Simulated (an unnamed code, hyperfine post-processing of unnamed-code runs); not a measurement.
# Li6CoO4: isotropic lines and sites in a paramagnetic 7Li spectrum

Calculated values: DFT, PBEsol+U, plane-wave PAW, default files (PAW set soft_2), collinear spin, scalar-relativistic (unnamed code), contact and point-dipole shifts scaled to 330 K with Θ = -8 K (measured); spin-only moments, above the ordering temperature.

```
Co O Li
1.0
     6.47416    0.00000    0.00000
     0.00000    6.47416    0.00000
     0.00000    0.00000    4.60734
Co O Li
2 8 12
Direct
  0.50000 0.50000 0.50000
  0.00000 0.00000 0.00000
  0.26413 0.00000 0.78542
  0.00000 0.73587 0.21458
  0.50000 0.23587 0.28542
  0.73587 0.00000 0.78542
  0.76413 0.50000 0.71458
  0.00000 0.26413 0.21458
  0.23587 0.50000 0.71458
  0.50000 0.76413 0.28542
  0.71794 0.71794 0.00000
  0.78206 0.21794 0.50000
  0.71794 0.28206 0.00000
  0.21794 0.21794 0.50000
  0.28206 0.28206 0.00000
  0.21794 0.78206 0.50000
  0.78206 0.78206 0.50000
  0.28206 0.71794 0.00000
  0.00000 0.50000 0.45196
  0.00000 0.50000 0.95196
  0.50000 0.00000 0.04804
  0.50000 0.00000 0.54804
```

7Li MAS at 11.7 T (193.6 MHz), 62.5 kHz, 330 K; contact and dipolar shift alone, no orbital or quadrupolar part; lines under 1.5 % of the strongest are left out. NMR lines, with heights relative to the strongest:

| position (ppm) | intensity |
| --- | --- |
| -1431.9 | 3.0 |
| -1109.1 | 13 |
| -786.3 | 35 |
| -463.5 | 79 |
| -140.7 | 55 |
| 182.1 | 55 |
| 355.6 | 2.9 |
| 504.9 | 37 |
| 678.4 | 24 |
| 827.7 | 17 |
| 1001.2 | 100 |
| 1150.5 | 4.5 |
| 1324.0 | 18 |
| 1646.8 | 5.2 |

**Question.** Which lines are isotropic ones rather than spinning sidebands, and which Li atoms give them?

Sidebands are spaced by 323 ppm (the spinning rate over the resonance of 193.6 MHz). An isotropic line need not be the tallest: it is the area-weighted centre of its own family of sidebands, and the one that stays put when the rate is changed. Isotropic shifts: -141 ppm for atom 11 and the 7 atoms equivalent to it (3 Co through links of 79° (2) and 102° (2)), reduced anisotropy 1117 ppm; 1001 ppm for atom 19 and the 3 atoms equivalent to it (4 Co through links of 112° (2) and 174° (2)), reduced anisotropy 505 ppm. The families' total areas stand as 2:1, which settles the match.

Run time: 11 s on 8 threads of Intel Xeon at 2.80GHz (Skylake/Cascade Lake), shared host (unnamed code, SCF and fields at the nuclei, PBEsol+U, spin-polarised, Li6CoO4, 22 atoms, k-mesh 3×3×5, cutoff 420 eV).

[Logs are printed without paths, hosts, clocks, repeated set-up lines and the standing remarks that a program may print on its own settings, such as how far it seeks lower states.]

[Hosts, paths, dates, database ids (printed as entryN), source tags and the programs' standing remarks are cut or masked in the printed files.]
